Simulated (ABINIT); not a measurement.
# A GW chain in ABINIT: SnS2 (Berndtite-2T), part 3 of 3

How does a plane-wave GW calculation on SnS2 (Berndtite-2T) run from the first input to the gap?

ABINIT 10.8.3; PBE and many-body steps on it, plane waves. Known limits of the many-body steps: not at the basis limit; no spin-orbit coupling; coarse k mesh.

So far. Step 3 (Bands along the symmetry lines): The gap is 1.418 eV, −0.043 eV from the run before at this level. Step 4 (Empty states on the mesh, 3×3×2 mesh, 176 bands): On this mesh the gap is 1.903 eV. The earlier step found 1.461 eV, so this mesh misses an edge.

The database entry behind the starting cell differs from later determinations by our own check (c about 0.5 % short), so it need not match the best structure at ambient conditions.

### Step 5. Screening, 3×3×2 mesh, 160 bands, screening to 130.6 eV

The RPA dielectric matrix is built and inverted for each q.

This step: RPA screening on PBE, plane waves, norm-conserving pseudopotentials.

run.abi

```
acell 3*1.0 Angstrom
rprim 
  3.639000000016 -0.000000000004 0.000000000000
  -1.819500000005 3.151466444388 0.000000000000
  0.000000000000 0.000000000000 5.868000000000
ntypat 2
znucl 50 16
natom 3
typat 1 2 2
xred 
  0.000000000000 0.000000000000 0.000000000000
  0.333333333333 0.666666666667 0.250000000000
  0.666666666667 0.333333333333 0.750000000000
pp_dirpath "pseudos"
pseudos "Sn.upf, S.upf"
ecut 38
ngkpt 3 3 2
nshiftk 1
shiftk 0 0 0
kptopt 1
chksymbreak 0
istwfk *1
occopt 1
irdwfk 1
optdriver 3
nband 160
ecuteps 4.8
inclvkb 2
awtr 1
symchi 1
indata_prefix "in"
outdata_prefix "out"
tmpdata_prefix "tmp"
```

Command:

```console
$ OMP_NUM_THREADS=1 mpirun -n 4 abinit run.abi > log
```

Numbers of over 12 decimals in the logs are rounded to 6 here.

The program printed:

```text
.Version 10.8.3 of ABINIT. v10.8.2 released Aug 2026.

 Symmetries : space group P-3 m 1 (#164); Bravais hP (primitive hexag.)
[... echo of the input left out ...]
== DATASET  1 ==================================================================
-   mpi_nproc: 4, omp_nthreads: 1 (-1 if OMP is not activated)

--- !DatasetInfo
iteration_state: {dtset: 1, }
dimensions: {natom: 3, nkpt: 6, mband: 160, nsppol: 1, nspinor: 1, nspden: 1, mpw: 5155, }
cutoff_energies: {ecut:  38.0, pawecutdg:  -1.0, }
electrons: {nelect:   3.40000000E+01, charge:   0.00000000E+00, occopt:   1.00000000E+00, tsmear:   1.00000000E-02, }

 SCREENING: Calculation of the susceptibility and dielectric matrices

 Based on a program developped by R.W. Godby, V. Olevano, G. Onida, and L. Reining.
 Incorporated in ABINIT by V. Olevano, G.-M. Rignanese, and M. Torrent.
.Using double precision arithmetic ; gwpc =  8

[... cell and pseudopotentials left out ...]
--------------------------------------------------------------------------------

 ==== K-mesh for the wavefunctions ====
 Number of points in the irreducible wedge :     6
[... list of points left out ...]
 Together with 12 symmetry operations and time-reversal symmetry
 yields    18 points in the full Brillouin Zone.

 ==== Q-mesh for the screening function ====
 Number of points in the irreducible wedge :     6
[... list of points left out ...]
 Together with 12 symmetry operations and time-reversal symmetry
 yields    18 points in the full Brillouin Zone.

 setmesh: FFT mesh size selected  =    24x   24x   45
          total number of points  =        25920

 vcoul_init : cutoff-mode = AUXILIARY_FUNCTION
 q-points for optical limit:   1
     1)      0.000010    0.000020    0.000030

- screening: taking advantage of time-reversal symmetry
- Maximum band index for partially occupied states nbvw = 17
- Remaining bands to be divided among processors   nbcw = 143
- Number of bands treated by each node ~35

 Number of electrons calculated from density =   34.0000; Expected =   34.0000
 average of density, n =  0.074868
 r_s =    1.4719
 omega_plasma =   26.3939 [eV]

 calculating chi0 at frequencies [eV] :
  1    0.000000E+00    0.000000E+00
  2    0.000000E+00    2.639395E+01

--------------------------------------------------------------------------------
  q-point number  1        q = ( 0.000000, 0.000000, 0.000000) [r.l.u.]
--------------------------------------------------------------------------------
[... chi0 elements left out ...]
 For q-point:  0.000010 0.000020 0.000030
  dielectric constant =  11.0384
  dielectric constant without local fields =  12.8430

  Average fulfillment of the sum rule on Im[epsilon] for q-point    1 :     70.77  [%]
[... wings left out ...]
  q-point number  2        q = ( 0.333333, 0.000000, 0.000000) [r.l.u.]
--------------------------------------------------------------------------------
[... chi0 elements left out ...]
  Average fulfillment of the sum rule on Im[epsilon] for q-point    2 :     74.87  [%]

 [... 4 further q-points ...]
```

Wall time 37 s (4 MPI ranks of Arm Neoverse V1, shared host); peak memory 0.94 GiB; 2.4 min of CPU time.

Numbers from this step:

```
ε∞ with local fields, on this mesh, along the program's q direction : 11.04
the same without local fields                                       : 12.84
plasma frequency                                                    : 26.39 eV
plane waves in the screening matrix                                 : 245
```

Local fields lower ε∞ by 14 %. On a Γ-centred mesh this coarse the value itself is usually too large, while a short band sum pulls it down.

### Step 6. Self-energy, 3×3×2 mesh, 160 bands, screening to 130.6 eV

The self-energy is evaluated for the states that the input lists, and the levels follow from it, in one-shot runs by the linearised quasiparticle equation.

This step: G0W0 on PBE, plane waves, norm-conserving pseudopotentials.

Edit run.abi of step 5 so:

```diff
@@ -24,8 +24,25 @@
 irdwfk 1
-optdriver 3
+optdriver 4
 nband 160
+gwcalctyp 0
+ecutsigx 38
+symsigma 1
+nkptgw 6
+kptgw 
+  0.0000000000 0.0000000000 0.0000000000
+  0.3333333333 0.0000000000 0.0000000000
+  0.3333333333 0.3333333333 0.0000000000
+  0.0000000000 0.0000000000 0.5000000000
+  0.3333333333 0.0000000000 0.5000000000
+  0.3333333333 0.3333333333 0.5000000000
+bdgw 
+  12 21
+  12 21
+  12 21
+  12 21
+  12 21
+  12 21
 ecuteps 4.8
-inclvkb 2
-awtr 1
-symchi 1
+irdscr 1
+ppmodel 1
 indata_prefix "in"
```

The program printed:

```text
.Version 10.8.3 of ABINIT. v10.8.2 released Aug 2026.

 Symmetries : space group P-3 m 1 (#164); Bravais hP (primitive hexag.)
[... echo of the input left out ...]
== DATASET  1 ==================================================================
-   mpi_nproc: 4, omp_nthreads: 1 (-1 if OMP is not activated)

--- !DatasetInfo
iteration_state: {dtset: 1, }
dimensions: {natom: 3, nkpt: 6, mband: 160, nsppol: 1, nspinor: 1, nspden: 1, mpw: 5155, }
cutoff_energies: {ecut:  38.0, pawecutdg:  -1.0, }
electrons: {nelect:   3.40000000E+01, charge:   0.00000000E+00, occopt:   1.00000000E+00, tsmear:   1.00000000E-02, }

 SIGMA: Calculation of the GW corrections

 Based on a program developped by R.W. Godby, V. Olevano, G. Onida, and L. Reining.
 Incorporated in ABINIT by V. Olevano, G.-M. Rignanese, and M. Torrent.
.Using double precision arithmetic ; gwpc =  8

[... cell and pseudopotentials left out ...]
--------------------------------------------------------------------------------

 ==== K-mesh for the wavefunctions ====
 Number of points in the irreducible wedge :     6
[... list of points left out ...]
 Together with 12 symmetry operations and time-reversal symmetry
 yields    18 points in the full Brillouin Zone.

 ==== Q-mesh for screening function ====
 Number of points in the irreducible wedge :     6
[... list of points left out ...]
 Together with 12 symmetry operations and time-reversal symmetry
 yields    18 points in the full Brillouin Zone.

 vcoul_init : cutoff-mode = AUXILIARY_FUNCTION
 q-points for optical limit:   1
     1)      0.000010    0.000020    0.000030
 setmesh: FFT mesh size selected  =    36x   36x   64
          total number of points  =        82944

 Number of electrons calculated from density =   34.0000; Expected =   34.0000
 average of density, n =  0.074868
 r_s =    1.4719
 omega_plasma =   26.3939 [eV]

 === KS Band Gaps ===
  >>>> For spin  1
   Minimum direct gap =   1.9668 [eV], located at k-point      :   0.0000  0.0000  0.0000
   Fundamental gap    =   1.9035 [eV], Top of valence bands at :   0.0000  0.0000  0.0000
                                       Bottom of conduction at :   0.3333  0.0000  0.5000
 SIGMA fundamental parameters:
 PLASMON POLE MODEL  1
 number of plane-waves for SigmaX                 5155
 number of plane-waves for SigmaC and W            245
 number of plane-waves for wavefunctions          5155
 number of bands                                   160
 number of independent spin polarizations            1
 number of spinorial components                      1
 number of k-points in IBZ                           6
 number of q-points in IBZ                           6
 number of symmetry operations                      12
 number of k-points in BZ                           18
 number of q-points in BZ                           18
 number of frequencies for dSigma/dE                 9
 frequency step for dSigma/dE [eV]                0.25
 number of omega for Sigma on real axis              0
 max omega for Sigma on real axis  [eV]           0.00
 zcut for avoiding poles [eV]                     0.10

 EPSILON^-1 parameters (SCR file):
 dimension of the eps^-1 matrix on file            245
 dimension of the eps^-1 matrix used               245
 number of plane-waves for wavefunctions          5155
 number of bands                                   160
 number of q-points in IBZ                           6
 number of frequencies                               2
 number of real frequencies                          1
 number of imag frequencies                          1

 matrix elements of self-energy operator (all in [eV])

 Perturbative Calculation

--- !SelfEnergy_ee
iteration_state: {dtset: 1, }
kpoint     : [   0.000,    0.000,    0.000, ]
spin       : 1
KS_gap     :    1.967
QP_gap     :    2.897
Delta_QP_KS:    0.931
data: !SigmaeeData |
     Band     E0 <VxcDFT>   SigX SigC(E0)      Z dSigC/dE  Sig(E)    E-E0       E
       12  -0.812 -12.465 -16.851   3.740   0.736  -0.358 -12.941  -0.476  -1.287
       13   4.204 -13.513 -16.324   2.162   0.773  -0.294 -14.014  -0.501   3.702
       14   4.204 -13.513 -16.324   2.162   0.773  -0.294 -14.014  -0.501   3.702
       15   4.476 -13.684 -16.341   2.061   0.770  -0.299 -14.143  -0.459   4.017
       16   4.476 -13.684 -16.341   2.061   0.770  -0.299 -14.143  -0.459   4.017
       17   4.862 -13.523 -16.120   1.970   0.773  -0.294 -14.007  -0.484   4.378
       18   6.828 -13.103  -8.858  -3.686   0.798  -0.254 -12.657   0.447   7.275
       19   8.516 -10.943  -6.247  -4.256   0.808  -0.237 -10.587   0.356   8.872
       20  10.295 -12.385  -7.221  -4.488   0.800  -0.251 -11.844   0.541  10.836
       21  10.295 -12.385  -7.221  -4.488   0.800  -0.251 -11.844   0.541  10.836

--- !SelfEnergy_ee
iteration_state: {dtset: 1, }
kpoint     : [   0.333,    0.000,    0.000, ]
spin       : 1
KS_gap     :    2.357
QP_gap     :    3.244
Delta_QP_KS:    0.888
data: !SigmaeeData |
     Band     E0 <VxcDFT>   SigX SigC(E0)      Z dSigC/dE  Sig(E)    E-E0       E
[...]
--- !SelfEnergy_ee
iteration_state: {dtset: 1, }
kpoint     : [   0.333,    0.333,    0.000, ]
spin       : 1
KS_gap     :    3.467
QP_gap     :    4.436
Delta_QP_KS:    0.968
data: !SigmaeeData |
     Band     E0 <VxcDFT>   SigX SigC(E0)      Z dSigC/dE  Sig(E)    E-E0       E
[...]
--- !SelfEnergy_ee
iteration_state: {dtset: 1, }
kpoint     : [   0.000,    0.000,    0.500, ]
spin       : 1
KS_gap     :    3.371
QP_gap     :    4.358
Delta_QP_KS:    0.988
data: !SigmaeeData |
     Band     E0 <VxcDFT>   SigX SigC(E0)      Z dSigC/dE  Sig(E)    E-E0       E
[...]
--- !SelfEnergy_ee
iteration_state: {dtset: 1, }
kpoint     : [   0.333,    0.000,    0.500, ]
spin       : 1
KS_gap     :    2.444
QP_gap     :    3.345
Delta_QP_KS:    0.901
data: !SigmaeeData |
     Band     E0 <VxcDFT>   SigX SigC(E0)      Z dSigC/dE  Sig(E)    E-E0       E
[...]
--- !SelfEnergy_ee
iteration_state: {dtset: 1, }
kpoint     : [   0.333,    0.333,    0.500, ]
spin       : 1
KS_gap     :    3.437
QP_gap     :    4.472
Delta_QP_KS:    1.035
data: !SigmaeeData |
     Band     E0 <VxcDFT>   SigX SigC(E0)      Z dSigC/dE  Sig(E)    E-E0       E
[...]
17   4.499 -13.405 -16.040   2.002   0.772  -0.295 -13.893  -0.489   4.010
       18   7.936 -13.946  -9.642  -3.609   0.786  -0.273 -13.399   0.546   8.482
       19  10.228 -11.081  -6.352  -4.298   0.804  -0.243 -10.735   0.346  10.574
       20  10.228 -11.081  -6.352  -4.298   0.804  -0.243 -10.735   0.346  10.574
       21  11.956 -12.049  -6.586  -4.857   0.775  -0.291 -11.580   0.469  12.425

 New Fermi energy :        2.123447E-01 Ha ,    5.778192E+00 eV

 === QP Band Gaps ===
  >>>> For spin  1
   Minimum direct gap =   2.8975 [eV], located at k-point      :   0.0000  0.0000  0.0000
   Fundamental gap    =   2.8013 [eV], Top of valence bands at :   0.0000  0.0000  0.0000
                                       Bottom of conduction at :   0.3333  0.0000  0.5000

== END DATASET(S) ==============================================================
================================================================================

 -outvars: echo values of variables after computation  --------
           etotal      0.0000000000E+00
            nband         160
             nkpt           6
          spgroup         164
 [... the other variables as echoed above ...]

 Calculation completed.
```

It took 71 s on 4 MPI ranks; peak memory 0.93 GiB.

Numbers from this step:

```yaml
g0w0_gap_on_the_mesh: 2.801 eV
starting_gap_on_the_mesh: 1.903 eV
k_of_the_valence_top: 0, 0, 0
k_of_the_conduction_bottom: 0.3333, 0, 0.5
z_at_the_valence_top: 0.773
z_at_the_conduction_bottom: 0.796
least_direct_g0w0_gap_on_the_computed_points: 2.897 eV
```

The gap on the mesh goes from 1.90 eV to 2.80 eV, a correction of +0.90 eV. The start differs from the 1.46 eV found before because the two sample other k points.

Limits: finite bands, cutoff and mesh; no spin-orbit coupling; coarse k mesh. v1 is the top filled band, c1 the lowest empty one. Levels before and after the correction, in eV, zero at the valence-band top of each column:

```
           conduction bottom  valence top
Kohn-Sham               1.90         0.00
     G0W0               2.80         0.00
```

```
                      level  energy (eV)
Kohn-Sham           Γ v3-v2       -0.386
Kohn-Sham              Γ v1        0.000
Kohn-Sham              Γ c1        1.967
Kohn-Sham              Γ c2        3.654
Kohn-Sham              Γ c3        5.434
Kohn-Sham  (0.333 0 0.5) v3       -1.805
Kohn-Sham  (0.333 0 0.5) v2       -1.070
Kohn-Sham  (0.333 0 0.5) v1       -0.541
Kohn-Sham  (0.333 0 0.5) c1        1.903
Kohn-Sham  (0.333 0 0.5) c2        4.980
Kohn-Sham  (0.333 0 0.5) c3        6.070
     G0W0           Γ v3-v2       -0.361
     G0W0              Γ v1        0.000
     G0W0              Γ c1        2.897
     G0W0              Γ c2        4.494
     G0W0              Γ c3        6.458
     G0W0  (0.333 0 0.5) v3       -1.860
     G0W0  (0.333 0 0.5) v2       -1.140
     G0W0  (0.333 0 0.5) v1       -0.544
     G0W0  (0.333 0 0.5) c1        2.801
     G0W0  (0.333 0 0.5) c2        5.802
     G0W0  (0.333 0 0.5) c3        6.943
```

### Step 7. Where the time went

Times are wall times on 4 MPI ranks of Arm Neoverse V1, shared host, good to a factor of about two.

```
                          step  time  share  memory (GiB)
                  ground state  31 s   12 %          0.36
bands along the symmetry lines  41 s   16 %          0.42
      empty states on the mesh  72 s   29 %          0.37
                     screening  37 s   15 %          0.94
                   self-energy  71 s   28 %          0.93
```

### Step 8. Summary of results

| Property | Result |
| --- | --- |
| PBE gap | 1.42 eV, indirect |
| G0W0 gap on the mesh | 2.80 eV |
| G0W0 gap over the zone (rigid shift) | 2.32 eV |
| GW settings | 3×3×2 mesh, 160 bands, screening to 130.6 eV, Godby-Needs plasmon pole |
| known limits | not at the basis limit; no spin-orbit coupling; coarse k mesh |

**Reading.** G0W0 moves the gap on the mesh from 1.90 eV to 2.80 eV (+0.90 eV), with Z of 0.77 and 0.80 at the edges. The mesh misses the band edges by 0.49 eV in all; a rigid shift gives 2.32 eV for the zone. Local fields lower the RPA ε∞ on this mesh from 12.84 to 11.04; a Γ-centred mesh this coarse tends to raise both, most where the direct gap is narrow, while a short band sum lowers them. Bands and cutoff are finite, so the gap is not at the basis limit. The miss can reach some tenths of an eV and take either sign; the mesh is an error of its own. A denser mesh or path gives a starting gap of 1.42 eV: the GW mesh misses a band edge, so its gaps are not the fundamental one. The 3×3×2 mesh is coarse for this cell, which bears on the long-range parts of exchange and screening. The many-body steps are scalar-relativistic: spin-orbit coupling is not in them.

[Paths, hosts, dates, memory and timing lines, banners, echoed tables and standing remarks are left out of the program output.]

[Logs are printed without paths, hosts, clocks, repeated set-up lines and the standing remarks that a program may print on its own settings, such as how far it seeks lower states.]

[Runs of the session that timed out or met a known fault of the program may be left out.]

[Hosts, paths, dates, database ids (printed as entryN), source tags and the programs' standing remarks are cut or masked in the printed files.]

[G0W0 gaps are taken among the corrected bands and points alone; a level outside them can change the order at an edge.]

[Where the unnamed code stands beside ABINIT at settings called matched, ABINIT's density can come from a denser mesh and the files from another edition; pairs whose starting gaps differed by over 0.03 eV were left out, so agreement reads better than it is.]
